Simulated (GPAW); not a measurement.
```xyz
2
Lattice="0.000 2.725 2.725 2.725 0.000 2.725 2.725 2.725 0.000" Properties=species:S:1:pos:R:3 pbc="T T T" subject="Optical response of GaP" method="DFT, LDA, plane-wave PAW (GPAW data sets), scalar-relativistic, RPA, optical limit (and 2 further levels or steps)" program="GPAW 26.7.0" settings_of_one_run="response mesh 11×11×11, line width 0.15 eV, local field cutoff 50 eV, cutoff 500 eV, RPA kernel" cost="3 runs, 31 s in all on 1 thread of Arm Neoverse V1, shared host (the runs of this entry)" notes="Excitons and phonon-assisted transitions are missing; LDA gaps are as a rule too small, which pulls the onset down and ε∞ up. Distinct maxima of Im ε, read by a parabola through the highest points, lie at 2.71 eV (12), 4.35 eV (28) and 5.21 eV (17)." electronic_dielectric_constant_eps_infinity_mean_over_x_y_and_z_by_symmetry_where_fewer_were_run_rpa="10.4" main_peak_of_im_epsilon_first_axis="4.35 eV"
Ga    0.000    0.000    0.000
P     4.088    4.088    4.088
```

[Machine, clock and banner lines and Python warnings are left out of the logs.]

[Logs are printed without paths, hosts, clocks, repeated set-up lines and the standing remarks that a program may print on its own settings, such as how far it seeks lower states.]

[Hosts, paths, dates, database ids (printed as entryN), source tags and the programs' standing remarks are cut or masked in the printed files.]
